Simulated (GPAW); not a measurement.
# O K ELNES/XANES of MnH2O2 (Cm) from DFT, part 2 of 4

Aim: the near-edge shape at the O K edge of MnH2O2 (Cm), and what the core hole does to it.

GPAW 26.7.0; X-ray absorption from dipole matrix elements to empty bands, plane-wave PAW LDA+U.

So far. Step 2 (Ground state of the crystal): The mesh shows a gap of 1.76 eV, so the hole is first treated in a charged cell, without the excited electron. Step 3 (Spectrum without a core hole, O atom 3): Main maxima below 24 eV (height): 3.3 eV (1.25), 7.2 eV (2.33), 10.1 eV (1.36), 13.3 eV (0.82) and 21.6 eV (1.04). A K edge sees empty p states; the first features are O p mixed into the empty d states of the Mn neighbours, and the broad ones above probably into the cations' higher empty bands.

## (4) Spectrum without a core hole, O atom 5

Without a hole the spectrum is the empty density of states of the right symmetry on the absorber, weighted by matrix elements. It needs only the small cell and serves as the baseline. The data set with a hole of occupation 0 only carries the core orbital.

The absorber has 1 H at 0.97 Å and 3 Mn at 2.19 Å (distorted tetrahedral, site symmetry m).

xas.py

```python
import numpy as np
from ase import Atoms
from ase.parallel import parprint, paropen
from gpaw import GPAW, PW, FermiDirac, Mixer, MixerDif, setup_paths
from gpaw.test import gen
setup_paths.insert(0, '.')
gen('O', name='nch1s', xcname='LDA', corehole=(1, 0, 0), write_xml=True)
from gpaw.mpi import world
world.barrier()

atoms = Atoms('Mn2O4H4',
    cell=[[5.7411129, 0, 0],
     [2.86188886, 1.65858663, 4.62648823],
     [2.86188886, -1.65858663, 4.62648823]],
    scaled_positions=[[0.90176919, 0.01112863, 0.01112863],
     [0.40176919, 0.51112863, 0.51112863],
     [0.85028912, 0.39511698, 0.39511698],
     [0.35028911, 0.89511699, 0.89511699],
     [0.45232279, 0.12693594, 0.12693594],
     [0.95232279, 0.62693595, 0.62693595],
     [0.95377122, 0.29056627, 0.29056627],
     [0.45377122, 0.79056627, 0.79056627],
     [0.3472355, 0.23145017, 0.23145017],
     [0.8472355, 0.73145017, 0.73145017]],
    magmoms=[4.0, -4.0, 0.0, 0.0, 0.0, 0.0, 0.0, 0.0, 0.0, 0.0],
    pbc=True)
atoms.calc = calc = GPAW(legacy_gpaw=True, mode=PW(500), xc='LDA', setups={'Mn': ':d,3.9', 4: 'nch1s'},
    kpts={'size': (3, 5, 5), 'gamma': True}, occupations=FermiDirac(0.02),
    charge=0, mixer=MixerDif(0.05, 8, 50), maxiter=150,
    convergence={'density': 0.0001}, txt='scf.txt')
energy = atoms.get_potential_energy() + calc.get_reference_energy()
ef = calc.get_fermi_level()
out = dict(energy=energy, fermi=ef, forces=atoms.get_forces().tolist(), magmoms=atoms.get_magnetic_moments().tolist())
parprint(f'all-electron energy {energy:.4f} eV, Fermi level {ef:.4f} eV')
ev = np.array([[calc.get_eigenvalues(k, s) for k in range(len(calc.get_ibz_k_points()))] for s in range(calc.get_number_of_spins())])
out['homo'], out['lumo'], out['counts'] = ev[ev < ef].max(), ev[ev > ef].min(), sorted(set((ev < ef).sum((0, 2)).tolist()))
out['filled'] = (ev[:, 0] < ef).sum(1).tolist()

from ase.units import Ha
from gpaw.xas import dipole_matrix_elements
nb = int(calc.get_number_of_electrons() / 2) + 66
top, nb = nb, nb + 8 + nb // 12
nscf = calc.fixed_density(kpts={'size': (3, 5, 5), 'gamma': True}, nbands=nb,
    convergence={'bands': top, 'eigenstates': 1e-5}, maxiter=60, txt='nscf.txt')
cell = atoms.cell.array
ops = [cell.T @ U.T @ np.linalg.inv(cell.T) for U in nscf.wfs.kd.symmetry.op_scc]
filled = [29, 29]  # bands filled in the ground state, by spin
E = np.arange(-25, 34, 0.1)
fwhm = np.interp(E, [4, 25], [0.9, 3.5])
Y, X, zero, highest = 0, 0, 1e9, 1e9
for spin in range(nscf.get_number_of_spins()):
    wfs = nscf.wfs
    A = dipole_matrix_elements(wfs.setups[4])
    eps = np.zeros((wfs.kd.nibzkpts, nb))
    d = np.zeros((3, A.shape[1], wfs.kd.nibzkpts, nb), complex)
    for kpt in wfs.kpt_u:
        if kpt.s == spin and 4 in kpt.P_ani:
            eps[kpt.k] = kpt.eps_n * Ha
            d[:, :, kpt.k] = (kpt.weight * wfs.nspins / 2) ** 0.5 * np.inner(A, kpt.P_ani[4])
    world.sum(eps)
    world.sum(d)
    T = np.einsum('amkn,bmkn->abkn', d, d.conj()).real
    T = sum(np.einsum('ai,ijkn,bj->abkn', R, T, R) for R in ops) / len(ops)
    empty = np.ones_like(eps, bool) & (np.arange(nb) >= filled[spin])
    zero, highest = min(zero, eps[empty].min()), min(highest, eps[:, top - 1].min())
    lines = [(eps, T, empty)] if spin == 0 else lines + [(eps, T, empty)]
for eps, T, empty in lines:
    f = np.einsum('aakn->akn', T).reshape(3, -1)
    x = eps.ravel() - zero
    w = np.interp(x, E, fwhm) / 2.35482
    g = np.exp(-0.5 * ((E[:, None] - x) / w) ** 2) / (w * (2 * np.pi) ** 0.5)
    Y = Y + (f * empty.ravel()) @ g.T
    X = X + (f * ~empty.ravel()) @ g.T
out.update(E=E.round(2).tolist(), xas=Y.tolist(), xes=X.tolist(), zero=zero, valid=highest - zero, nk=len(eps), nb=nb)
for i in range(0, len(E), 10):
    parprint(f'{E[i]:7.2f}', *(f'{v:10.3e}' for v in Y[:, i]))
import json
with paropen('out.json', 'w') as f:
    json.dump(out, f)
```

On the command line:

```
$ OMP_NUM_THREADS=1 mpirun -n 4 gpaw python xas.py
```

Numbers of over 12 decimals in the logs are rounded to 6 here.

The log of the run:

```text
Input parameters:
  convergence: {density: 0.0001}
  kpts: {gamma: True,
         size: (3, 5, 5)}
  maxiter: 150
  mixer: {backend: pulay,
          beta: 0.05,
          method: difference,
          nmaxold: 8,
          weight: 50}
  mode: {ecut: 500.0,
         name: pw}
  occupations: {fixmagmom: False,
                name: fermi-dirac,
                width: 0.02}
  setups: {4: nch1s,
           Mn: :d,3.9}

[...]
2s:      -0.872866    -0.873954
2p:      -0.337925    -0.341740
*d:                    0.050276
*f:                    0.077289
-------------------------------
all-electron energy -71138.0812 eV, Fermi level 4.2922 eV
 -25.00 4.792e-252 1.234e-251 3.284e-252
 -24.00 2.702e-242 6.893e-242 1.804e-242
 -23.00 9.729e-233 2.452e-232 6.313e-233
 -22.00 2.239e-223 5.552e-223 1.407e-223
[...]
32.00  1.140e-04  1.193e-04  1.423e-04
  33.00  1.182e-04  1.234e-04  1.618e-04
[key lines of the parts left out:]
Converged after 18 iterations.
Dipole moment: (15.776255, -0.000000, 1.038646) |e|*Ang
Free energy:    -66.989124
Fermi level: 4.29218
```

Wall time 92 s (4 MPI ranks of Arm Neoverse V2, shared host); peak memory 0.47 GiB.

The O K spectrum, O atom 5, no core hole (energy from the lowest empty level; intensity scaled to a mean of 1 over the first 20 eV; polarised curves are means over the symmetry-equivalent atoms):

| E (eV) | isotropic | ε ∥ x | ε ∥ y | ε ∥ z |
| --- | --- | --- | --- | --- |
| -2.0 | 0.00 | 0.00 | 0.00 | 0.00 |
| -1.4 | 0.00 | 0.00 | 0.00 | 0.00 |
| -0.8 | 0.00 | 0.00 | 0.00 | 0.00 |
| -0.2 | 0.00 | 0.00 | 0.00 | 0.01 |
| 0.4 | 0.02 | 0.02 | 0.01 | 0.04 |
| 1.0 | 0.12 | 0.12 | 0.12 | 0.12 |
| 1.6 | 0.30 | 0.25 | 0.28 | 0.36 |
| 2.2 | 0.49 | 0.45 | 0.43 | 0.59 |
| 2.8 | 0.94 | 1.16 | 0.99 | 0.67 |
| 3.4 | 1.22 | 1.38 | 1.46 | 0.82 |
| 4.0 | 0.97 | 0.94 | 1.05 | 0.91 |
| 4.6 | 1.44 | 1.41 | 1.54 | 1.37 |
| 5.2 | 1.62 | 1.62 | 1.57 | 1.66 |
| 5.8 | 1.71 | 1.67 | 1.73 | 1.73 |
| 6.4 | 1.98 | 1.95 | 1.85 | 2.14 |
| 7.0 | 2.31 | 2.02 | 1.96 | 2.95 |
| 7.6 | 2.20 | 1.77 | 1.76 | 3.08 |
| 8.2 | 1.85 | 1.42 | 1.46 | 2.67 |
| 8.8 | 1.50 | 1.14 | 1.17 | 2.19 |
| 9.4 | 1.32 | 1.01 | 0.96 | 2.00 |
| 10.0 | 1.35 | 0.97 | 0.92 | 2.16 |
| 10.6 | 1.29 | 0.89 | 0.90 | 2.07 |
| 11.2 | 1.03 | 0.78 | 0.79 | 1.53 |
| 11.8 | 0.81 | 0.74 | 0.76 | 0.93 |
| 12.4 | 0.77 | 0.87 | 0.89 | 0.55 |
| 13.0 | 0.81 | 1.05 | 1.03 | 0.36 |
| 13.6 | 0.81 | 1.08 | 1.06 | 0.28 |
| 14.2 | 0.70 | 0.91 | 0.92 | 0.27 |
| 14.8 | 0.56 | 0.66 | 0.69 | 0.32 |
| 15.4 | 0.46 | 0.48 | 0.50 | 0.40 |
| 16.0 | 0.45 | 0.42 | 0.42 | 0.50 |
| 16.6 | 0.49 | 0.43 | 0.41 | 0.63 |
| 17.2 | 0.56 | 0.45 | 0.44 | 0.78 |
| 17.8 | 0.64 | 0.46 | 0.47 | 0.97 |
| 18.4 | 0.71 | 0.47 | 0.48 | 1.19 |
| 19.0 | 0.79 | 0.48 | 0.50 | 1.40 |
| 19.6 | 0.87 | 0.52 | 0.54 | 1.55 |
| 20.2 | 0.95 | 0.59 | 0.61 | 1.64 |
| 20.8 | 1.01 | 0.69 | 0.69 | 1.65 |
| 21.4 | 1.04 | 0.78 | 0.77 | 1.56 |
| 22.0 | 1.03 | 0.86 | 0.85 | 1.39 |
| 22.6 | 1.00 | 0.93 | 0.92 | 1.15 |
| 23.2 | 0.96 | 0.98 | 0.98 | 0.91 |
| 23.8 | 0.92 | 1.02 | 1.03 | 0.70 |
| 24.4 | 0.89 | 1.05 | 1.06 | 0.56 |
| 25.0 | 0.88 | 1.07 | 1.07 | 0.50 |
| 25.6 | 0.88 | 1.07 | 1.07 | 0.49 |
| 26.2 | 0.88 | 1.06 | 1.06 | 0.52 |
| 26.8 | 0.87 | 1.03 | 1.02 | 0.56 |
| 27.4 | 0.85 | 0.98 | 0.96 | 0.60 |
| 28.0 | 0.80 | 0.90 | 0.88 | 0.62 |
| 28.6 | 0.74 | 0.81 | 0.79 | 0.62 |
| 29.2 | 0.69 | 0.73 | 0.71 | 0.62 |
| 29.8 | 0.65 | 0.67 | 0.66 | 0.62 |
| 30.4 | 0.65 | 0.64 | 0.64 | 0.65 |
| 31.0 | 0.67 | 0.64 | 0.65 | 0.70 |
| 31.6 | 0.70 | 0.65 | 0.68 | 0.78 |

Main maxima below 24 eV (height): 3.3 eV (1.25), 7.2 eV (2.33), 10.1 eV (1.35), 13.3 eV (0.82) and 21.6 eV (1.04). 

The same matrix elements for filled bands give the O K emission of O atom 5 (ground-state approximation; energy from the lowest empty level, largest value 1):

| E (eV) | emission |
| --- | --- |
| -24.00 | 0.00 |
| -23.25 | 0.00 |
| -22.50 | 0.00 |
| -21.75 | 0.00 |
| -21.00 | 0.03 |
| -20.25 | 0.02 |
| -19.50 | 0.00 |
| -18.75 | 0.00 |
| -18.00 | 0.00 |
| -17.25 | 0.00 |
| -16.50 | 0.00 |
| -15.75 | 0.00 |
| -15.00 | 0.00 |
| -14.25 | 0.00 |
| -13.50 | 0.00 |
| -12.75 | 0.00 |
| -12.00 | 0.00 |
| -11.25 | 0.00 |
| -10.50 | 0.03 |
| -9.75 | 0.26 |
| -9.00 | 0.59 |
| -8.25 | 0.33 |
| -7.50 | 0.14 |
| -6.75 | 0.39 |
| -6.00 | 0.79 |
| -5.25 | 1.00 |
| -4.50 | 0.69 |
| -3.75 | 0.36 |
| -3.00 | 0.14 |
| -2.25 | 0.32 |
| -1.50 | 0.08 |
| -0.75 | 0.00 |
| 0.00 | 0.00 |
| 0.75 | 0.00 |
| 1.50 | 0.00 |
| 2.25 | 0.00 |
| 3.00 | 0.00 |

Emission maxima: -9.0 eV (0.59), -5.2 eV (1.00) and -2.4 eV (0.32).

## (5) Supercell without a hole, the energy reference

The photon energy needs a difference of total energies, so the cell and mesh of the coming hole run are first run without a hole.

scf.py

```python
import numpy as np
from ase import Atoms
from ase.parallel import parprint, paropen
from gpaw import GPAW, PW, FermiDirac, Mixer, MixerDif, setup_paths
from gpaw.test import gen
setup_paths.insert(0, '.')
gen('O', name='nch1s', xcname='LDA', corehole=(1, 0, 0), write_xml=True)
from gpaw.mpi import world
world.barrier()

atoms = Atoms('Mn4O8H8',
    cell=[[-2.86188886, -1.65858663, -4.62648823],
     [-2.87922404, 1.65858663, 4.62648823],
     [0, 6.63434651, 0]],
    scaled_positions=[[0.07597355, 0.09823081, 0.99443569],
     [0.07597355, 0.09823081, 0.49443569],
     [0.57597355, 0.59823081, 0.74443569],
     [0.57597355, 0.59823081, 0.24443569],
     [0.35947691, 0.14971088, 0.80244151],
     [0.35947691, 0.14971088, 0.30244151],
     [0.85947692, 0.64971088, 0.55244151],
     [0.85947692, 0.64971088, 0.05244151],
     [0.29380533, 0.54767721, 0.93653203],
     [0.29380533, 0.54767721, 0.43653203],
     [0.79380533, 0.04767721, 0.68653203],
     [0.79380533, 0.04767721, 0.18653203],
     [0.46509624, 0.04622878, 0.85471686],
     [0.46509624, 0.04622878, 0.35471686],
     [0.96509624, 0.54622878, 0.60471686],
     [0.96509624, 0.54622878, 0.10471687],
     [0.18986416, 0.6527645, 0.88427491],
     [0.18986416, 0.6527645, 0.38427491],
     [0.68986416, 0.1527645, 0.63427491],
     [0.68986416, 0.1527645, 0.13427491]],
    magmoms=[4.0, 4.0, -4.0, -4.0, 0.0, 0.0, 0.0, 0.0, 0.0, 0.0, 0.0, 0.0, 0.0, 0.0, 0.0, 0.0, 0.0, 0.0, 0.0, 0.0],
    pbc=True)
atoms.calc = calc = GPAW(legacy_gpaw=True, mode=PW(500), xc='LDA', setups={'Mn': ':d,3.9', 4: 'nch1s'},
    kpts={'size': (3, 3, 2), 'gamma': True}, occupations=FermiDirac(0.02),
    charge=0, mixer=MixerDif(0.05, 8, 50), maxiter=150,
    convergence={'density': 0.0001}, txt='scf.txt')
energy = atoms.get_potential_energy() + calc.get_reference_energy()
ef = calc.get_fermi_level()
out = dict(energy=energy, fermi=ef, forces=atoms.get_forces().tolist(), magmoms=atoms.get_magnetic_moments().tolist())
parprint(f'all-electron energy {energy:.4f} eV, Fermi level {ef:.4f} eV')
ev = np.array([[calc.get_eigenvalues(k, s) for k in range(len(calc.get_ibz_k_points()))] for s in range(calc.get_number_of_spins())])
out['homo'], out['lumo'], out['counts'] = ev[ev < ef].max(), ev[ev > ef].min(), sorted(set((ev < ef).sum((0, 2)).tolist()))
out['filled'] = (ev[:, 0] < ef).sum(1).tolist()
import json
with paropen('out.json', 'w') as f:
    json.dump(out, f)
```

On the command line:

```
$ OMP_NUM_THREADS=1 mpirun -n 4 gpaw python scf.py
```

The log of the run:

```text
Input parameters:
  convergence: {density: 0.0001}
  kpts: {gamma: True,
         size: (3, 3, 2)}
  maxiter: 150
  mixer: {backend: pulay,
          beta: 0.05,
          method: difference,
          nmaxold: 8,
          weight: 50}
  mode: {ecut: 500.0,
         name: pw}
  occupations: {fixmagmom: False,
                name: fermi-dirac,
                width: 0.02}
  setups: {4: nch1s,
           Mn: :d,3.9}

[...]
2s(2) :    -0.872866     1.079797
*s    :     0.127134
2p(4) :    -0.337925     0.876472
*p    :     0.662075
*d    :     0.000000
--------------------------------

Diagonalizing with gridspacing h=0.050

state   all-electron     PAW
-------------------------------
2s:      -0.872866    -0.873954
2p:      -0.337925    -0.341740
*d:                    0.050276
*f:                    0.077289
-------------------------------
all-electron energy -142276.1529 eV, Fermi level 4.1335 eV
[key lines of the parts left out:]
Converged after 19 iterations.
Dipole moment: (18.046424, -7.826766, -19.754386) |e|*Ang
Free energy:   -133.968761
Fermi level: 4.13345
```

The job ended after 60 s (4 MPI ranks; peak memory 0.33 GiB).

Reference energy: -142276.153 eV with the cores included.

[end of part 2 of 4]

[Banner, clock and machine lines of the logs are left out without a mark of their own.]

[Logs are printed without paths, hosts, clocks, repeated set-up lines and the standing remarks that a program may print on its own settings, such as how far it seeks lower states.]

[Hosts, paths, dates, database ids (printed as entryN), source tags and the programs' standing remarks are cut or masked in the printed files.]

[Lists of maxima count a maximum above −3 eV only where it reaches 4 % of the highest in the window and stands out from its surroundings by 2 % of it (1.5 % where it reaches 55 %); shoulders and weaker maxima are passed over, and of the rest the first, up to two pre-edge ones and the few strongest are named.]
